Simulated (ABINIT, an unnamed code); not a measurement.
# Mo (Im-3m): electron-phonon coupling, part 4 of 6

Aim: phonons of metallic Mo (Im-3m) and how strongly they couple to the electrons.

ABINIT 10.8.3; DFT PBE, scalar-relativistic, plane waves, PseudoDojo norm-conserving pseudopotentials.

So far. Step 7 (Interpolated phonon bands): All branches are real along the path. Step 8 (Density of states): At 300 K the heat capacity has reached 93 % of the Dulong-Petit value. The relaxed cell has a = 3.162 Å (conventional setting).

## 10. Coupling on the Fermi surface

The double-delta sum over the Fermi surface is done by tetrahedra, which need no width.

File eph.abi:

```
# electron-phonon driver
optdriver 7
eph_task 1
getwfk_filepath "nscfo_WFK"
getddb_filepath "all_DDB"
getdvdb_filepath "all_DVDB"
ddb_ngqpt 4 4 4
eph_intmeth 2
eph_fsewin 0.15
symdynmat 0
dipdip 0
dipquad 0
quadquad 0
ph_ngqpt 12 12 12
ph_nqshift 1
ph_qshift 0.0 0.0 0.0
ph_intmeth 1
ph_smear 3.0 meV
ph_ndivsm 8
ph_nqpath 6
ph_qpath 
    0.0 0.0 0.0
    0.5 -0.5 0.5
    0.0 0.0 0.5
    0.0 0.0 0.0
    0.25 0.25 0.25
    0.5 -0.5 0.5
prtphdos 0

# basis, mesh and filling
ecut 36.0
ngkpt 32 32 32
nshiftk 1
shiftk 0.0 0.0 0.0
istwfk *1
occopt 7
tsmear 0.01
nband 13
nstep 100
diemac 1000000.0
prtebands 0
prtgsr 0

# cell and atoms
acell 5.174157669 5.174157669 5.174157669
rprim 
    -0.5773502692 0.5773502692 0.5773502692
    0.5773502692 -0.5773502692 0.5773502692
    0.5773502692 0.5773502692 -0.5773502692
ntypat 1
znucl 42
natom 1
typat 1
xred 
    0.0 0.0 0.0
pp_dirpath "./pseudo"
pseudos "Mo.upf"
```

Command:

```bash
> mrgdv merge all_DVDB dfpt_gammao_POT1 dfpt_qo_DS1_POT1 dfpt_qo_DS1_POT2 dfpt_qo_DS2_POT1 dfpt_qo_DS2_POT2 dfpt_qo_DS3_POT1 dfpt_qo_DS3_POT3 dfpt_qo_DS4_POT1 dfpt_qo_DS5_POT1 dfpt_qo_DS6_POT1 dfpt_qo_DS6_POT3 dfpt_qo_DS7_POT1
> OMP_NUM_THREADS=1 mpirun -n 16 abinit eph.abi > eph.log
```

eph.abo, the main output file:

```text
[banners, grids, parts of the stress and lines that vanish by symmetry left out]
- input  file    -> eph.abi
- output file    -> eph.abo
- root for input  files -> ephi
- root for output files -> epho

 Symmetries : space group Im -3 m (#229); Bravais cI (body-center cubic)
================================================================================
 Values of the parameters that define the memory need of the present run
     intxc =       0    ionmov =       0      iscf =       7    lmnmax =       6
     lnmax =       6     mgfft =      30  mpssoang =       3    mqgrid =    3001
     natom =       1  nloc_mem =       1    nspden =       1   nspinor =       1
    nsppol =       1      nsym =      48    n1xccc =    2501    ntypat =       1
    occopt =       7   xclevel =       2
-    mband =          13        mffmem =           1         mkmem =          57
       mpw =        1144          nfft =       27000          nkpt =         897
================================================================================
================================================================================

--------------------------------------------------------------------------------
------------- Echo of variables that govern the present computation ------------
--------------------------------------------------------------------------------
-
- outvars: echo of selected default values
-   iomode0 =  0 , fftalg0 =312 , wfoptalg0 =  0
-
- outvars: echo of global parameters not present in the input file
-  max_nthreads =    1
-
 -outvars: echo values of preprocessed input variables --------
            acell      5.1741576690E+00  5.1741576690E+00  5.1741576690E+00 Bohr
              amu      9.59400000E+01
        ddb_ngqpt        4    4    4
           dipdip           0
          dipquad           0
             ecut      3.60000000E+01 Hartree
       eph_fsewin      1.50000000E-01 Hartree
-          fftalg         312
           istwfk        1    0    0    0    0    0    0    0    0    0
                         0    0    0    0    0    0    1    0    0    0
                         0    0    0    0    0    0    0    0    0    0
                         0    0    0    0    0    0    0    0    0    0
                         0    0    0    0    0    0    0    0    0    0
                       outvar_i_n : Printing only first  50 k-points.
              ixc     -101130
              kpt      0.00000000E+00  0.00000000E+00  0.00000000E+00
                       3.12500000E-02  0.00000000E+00  0.00000000E+00
                       6.25000000E-02  0.00000000E+00  0.00000000E+00
                       9.37500000E-02  0.00000000E+00  0.00000000E+00
                       [...]
                       outvar_i_n : Printing only first  50 k-points.
         kptrlatt       32    0    0      0   32    0      0    0   32
          kptrlen      1.65573045E+02
P           mkmem          57
            natom           1
            nband          13
            ngfft          30      30      30
             nkpt         897
            nstep         100
             nsym          48
           ntypat           1
              occ      2.000000  2.000000  2.000000  2.000000  2.000000  2.000000
                       2.000000  0.000000  0.000000  0.000000  0.000000  0.000000
                       0.000000
                       2.000000  2.000000  2.000000  2.000000  2.000000  2.000000
                       [...]
                       prtocc : prtvol=0, do not print more k-points.
           occopt           7
        optdriver           7
       ph_intmeth        1
        ph_ndivsm           8
         ph_ngqpt       12   12   12
        ph_nqpath           6
         ph_smear      1.10247967E-04 Hartree
        prtebands           0
           prtgsr           0
         prtphdos           0
         quadquad           0
            rprim     -5.7735026920E-01  5.7735026920E-01  5.7735026920E-01
                       5.7735026920E-01 -5.7735026920E-01  5.7735026920E-01
                       5.7735026920E-01  5.7735026920E-01 -5.7735026920E-01
          spgroup         229
        symdynmat        0
           symrel      1  0  0   0  1  0   0  0  1      -1  0  0   0 -1  0   0  0 -1
                      -1 -1 -1   0  0  1   0  1  0       1  1  1   0  0 -1   0 -1  0
                       0  1  0   1  0  0  -1 -1 -1       0 -1  0  -1  0  0   1  1  1
                       0  0  1  -1 -1 -1   1  0  0       0  0 -1   1  1  1  -1  0  0
                       [...]
            typat      1
              wtk        0.00003    0.00037    0.00037    0.00037    0.00037    0.00037
                         0.00037    0.00037    0.00037    0.00037    0.00037    0.00037
                         0.00037    0.00037    0.00037    0.00037    0.00018    0.00073
                         0.00146    0.00146    0.00146    0.00146    0.00146    0.00146
                       [...]
                       outvars : Printing only first  50 k-points.
            znucl       42.00000

================================================================================

 chkinp: Checking input parameters for consistency.

================================================================================
== DATASET  1 ==================================================================
-   mpi_nproc: 16, omp_nthreads: 1 (-1 if OMP is not activated)

--- !DatasetInfo
iteration_state: {dtset: 1, }
dimensions: {natom: 1, nkpt: 897, mband: 13, nsppol: 1, nspinor: 1, nspden: 1, mpw: 1144, }
cutoff_energies: {ecut:  36.0, pawecutdg:  -1.0, }
electrons: {nelect:   1.40000000E+01, charge:   0.00000000E+00, occopt:   7.00000000E+00, tsmear:   1.00000000E-02, }
meta: {optdriver: 7, eph_task: 1, }
...

 mkfilename: getwfk from: nscfo_WFK

 mkfilename: getddb from: all_DDB

 mkfilename: getdvdb from: all_DVDB

- Reading GS states from WFK file: nscfo_WFK
- Reading DDB from file: all_DDB
- Reading DVDB from file: all_DVDB

  ==== Info on the Cryst% object ====
 Real(R)+Recip(G) space primitive vectors, cartesian coordinates (Bohr,Bohr^-1):
 R(1)= -2.9873013  2.9873013  2.9873013  G(1)=  0.0000000  0.1673751  0.1673751
 R(2)=  2.9873013 -2.9873013  2.9873013  G(2)=  0.1673751  0.0000000  0.1673751
 R(3)=  2.9873013  2.9873013 -2.9873013  G(3)=  0.1673751  0.1673751  0.0000000
 Unit cell volume ucvol=  1.0663434E+02 bohr^3
 Angles (23,13,12)=  1.09471221E+02  1.09471221E+02  1.09471221E+02 degrees
 Time-reversal symmetry is present
 Reduced atomic positions [iatom, xred, symbol]:
    1)    0.0000000  0.0000000  0.0000000  Mo

 DDB file with 8 blocks has been read.
- Cannot find dielectric tensor and Born effective charges in DDB file: all_DDB
 Values initialized with zeros.
- Cannot find quadrupole tensor in DDB file: all_DDB
 Values initialized with zeros.
       Homogeneous q point set in the B.Z.
 Grid q points  :       64
  1)   0.00000000E+00  0.00000000E+00  0.00000000E+00
  2)   2.50000000E-01  0.00000000E+00  0.00000000E+00
  3)   5.00000000E-01  0.00000000E+00  0.00000000E+00
  4)  -2.50000000E-01  0.00000000E+00  0.00000000E+00
  5)   0.00000000E+00  2.50000000E-01  0.00000000E+00
  6)   2.50000000E-01  2.50000000E-01  0.00000000E+00
  7)   5.00000000E-01  2.50000000E-01  0.00000000E+00
  8)  -2.50000000E-01  2.50000000E-01  0.00000000E+00
  9)   0.00000000E+00  5.00000000E-01  0.00000000E+00
 10)   2.50000000E-01  5.00000000E-01  0.00000000E+00
 11)   5.00000000E-01  5.00000000E-01  0.00000000E+00
 12)  -2.50000000E-01  5.00000000E-01  0.00000000E+00
 13)   0.00000000E+00 -2.50000000E-01  0.00000000E+00
 14)   2.50000000E-01 -2.50000000E-01  0.00000000E+00
[...]
58)   2.50000000E-01  5.00000000E-01 -2.50000000E-01
 59)   5.00000000E-01  5.00000000E-01 -2.50000000E-01
 60)  -2.50000000E-01  5.00000000E-01 -2.50000000E-01
 61)   0.00000000E+00 -2.50000000E-01 -2.50000000E-01
 62)   2.50000000E-01 -2.50000000E-01 -2.50000000E-01
 63)   5.00000000E-01 -2.50000000E-01 -2.50000000E-01
 64)  -2.50000000E-01 -2.50000000E-01 -2.50000000E-01

 The interatomic forces have been obtained

--- Pseudopotential description ------------------------------------------------
- pspini: atom type   1  psp file is ./pseudo/Mo.upf

   2.23397132E+02                                ecore*ucvol(ha*bohr**3)
--------------------------------------------------------------------------------

 Linear tetrahedron method.
 Mesh step:  10.0 (meV) with npts: 9036
 From emin: -48.7 to emax:  41.7 (eV)
 Number of k-points in the IBZ: 897
 Fermi level:   1.70562084E+01 (eV)
 Total electron DOS at Fermi level in states/eV:   5.87875825E-01
 Total number of electrons at eF:   14.0

- Writing electron DOS to file: epho_EDOS

 ==== Fermi surface info ====
 FS integration done with tetrahedron method
 Total number of k-points in the full mesh: 32768
 For spin: 1
    Number of BZ k-points close to the Fermi surface: 32768 [100.0 %]
    Maximum number of bands crossing the Fermi level: 6
    min band: 5
    Max band: 10

 q-point =    0.000000E+00    0.000000E+00    0.000000E+00
 Mode number    Frequency (Ha)  Linewidth (Ha)  Lambda(q,n)
    1        0.000000E+00    0.000000E+00    0.000000E+00
    2        0.000000E+00    0.000000E+00    0.000000E+00
    3        0.000000E+00    0.000000E+00    0.000000E+00

 q-point =    2.500000E-01    0.000000E+00    0.000000E+00
 Mode number    Frequency (Ha)  Linewidth (Ha)  Lambda(q,n)
    1        5.158080E-04    4.065145E-07    3.040281E-02
    2        5.952586E-04    1.044005E-06    5.862801E-02
    3        8.805131E-04    5.957833E-06    1.529081E-01

 q-point =    5.000000E-01    0.000000E+00    0.000000E+00
 Mode number    Frequency (Ha)  Linewidth (Ha)  Lambda(q,n)
    1        6.689101E-04    9.077553E-06    4.036892E-01
    2        8.781927E-04    1.299101E-06    3.351792E-02
    3        1.177715E-03    5.749878E-05    8.248818E-01

 q-point =    2.500000E-01    2.500000E-01    0.000000E+00
 Mode number    Frequency (Ha)  Linewidth (Ha)  Lambda(q,n)
    1        8.307862E-04    4.137028E-06    1.192679E-01
    2        8.938715E-04    2.895142E-06    7.209971E-02
    3        1.060127E-03    3.240562E-06    5.737439E-02

 q-point =    2.500000E-01    2.500000E-01    2.500000E-01
 Mode number    Frequency (Ha)  Linewidth (Ha)  Lambda(q,n)
    1        9.509426E-04    1.289759E-05    2.838009E-01
    2        9.509426E-04    1.289767E-05    2.838027E-01
[...]
q-point =   -2.500000E-01    2.500000E-01    2.500000E-01
 Mode number    Frequency (Ha)  Linewidth (Ha)  Lambda(q,n)
[...]
3        1.075235E-03    1.013728E-05    1.744731E-01

 q-point =    5.000000E-01    5.000000E-01    2.500000E-01
 Mode number    Frequency (Ha)  Linewidth (Ha)  Lambda(q,n)
    1        7.790687E-04    1.176281E-05    3.856324E-01
    2        9.703835E-04    8.364615E-06    1.767555E-01
    3        1.050637E-03    8.496562E-06    1.531622E-01

 q-point =    5.000000E-01    5.000000E-01    5.000000E-01
 Mode number    Frequency (Ha)  Linewidth (Ha)  Lambda(q,n)
    1        8.139036E-04    6.057206E-06    1.819450E-01
    2        8.139036E-04    6.057241E-06    1.819461E-01
    3        8.139036E-04    6.527724E-06    1.960783E-01

 lambda=   0.4844

== END DATASET(S) ==============================================================
================================================================================

 -outvars: echo values of variables after computation
            acell      5.1741576690E+00  5.1741576690E+00  5.1741576690E+00 Bohr
           etotal      0.0000000000E+00
            fcart      0.0000000000E+00  0.0000000000E+00  0.0000000000E+00
           strten      0.0000000000E+00  0.0000000000E+00  0.0000000000E+00
================================================================================
```

Hardware: 16 MPI ranks of Arm Neoverse V1, shared host.

Numbers from this step:

| Property | Result |
| --- | --- |
| electron-phonon coupling constant | 0.4844 |
| density of states at the Fermi level | 0.5879 states/eV/cell |
| logarithmic mean frequency weighted by the coupling | 277.5 K |

Couplings of single modes at the solved wavevectors; frequencies and widths converted from Hartree. Mode couplings:

```
  q (fractions)  mode  frequency (cm⁻¹)  lambda  linewidth (GHz)
       0.25 0 0     1             113.2  0.0304             2.67
       0.25 0 0     2             130.6  0.0586             6.87
       0.25 0 0     3             193.3  0.1529             39.2
        0.5 0 0     1             146.8  0.4037            59.73
        0.5 0 0     2             192.7  0.0335             8.55
        0.5 0 0     3             258.5  0.8249            378.3
    0.25 0.25 0     1             182.3  0.1193            27.22
    0.25 0.25 0     2             196.2  0.0721            19.05
    0.25 0.25 0     3             232.7  0.0574            21.32
 0.25 0.25 0.25     1             208.7  0.2838            84.86
 0.25 0.25 0.25     2             208.7  0.2838            84.86
 0.25 0.25 0.25     3             208.7  0.2786            83.31
-0.25 0.25 0.25     1             146.4  0.2227            32.77
-0.25 0.25 0.25     2             146.4  0.2227            32.77
-0.25 0.25 0.25     3               236  0.1745             66.7
   0.5 0.5 0.25     1               171  0.3856             77.4
   0.5 0.5 0.25     2               213  0.1768            55.04
   0.5 0.5 0.25     3             230.6  0.1532             55.9
    0.5 0.5 0.5     1             178.6  0.1819            39.85
    0.5 0.5 0.5     2             178.6  0.1819            39.85
    0.5 0.5 0.5     3             178.6  0.1961            42.95
```

ω_log is not in the output file: it is worked out here from the mode couplings with the weights of the stars. The run also writes an interpolated α²F; it is smeared by 3 meV, which distorts soft spectra, and is not used here.

λ sums to 0.48 on the q mesh, where the acoustic modes at Γ count as zero; the strongest single coupling, 0.82, is that of mode 3 at q = (0.5 0 0) (the Gaussian sums give totals of 0.60 and 0.59), a spike that the Gaussian sums don't show.

(Part 4 of 6 ends here.)

[Host names and launcher messages were left out of these logs when they were recorded.]

[Logs are printed without paths, hosts, clocks, repeated set-up lines and the standing remarks that a program may print on its own settings, such as how far it seeks lower states.]

[Hosts, paths, dates, database ids (printed as entryN), source tags and the programs' standing remarks are cut or masked in the printed files.]
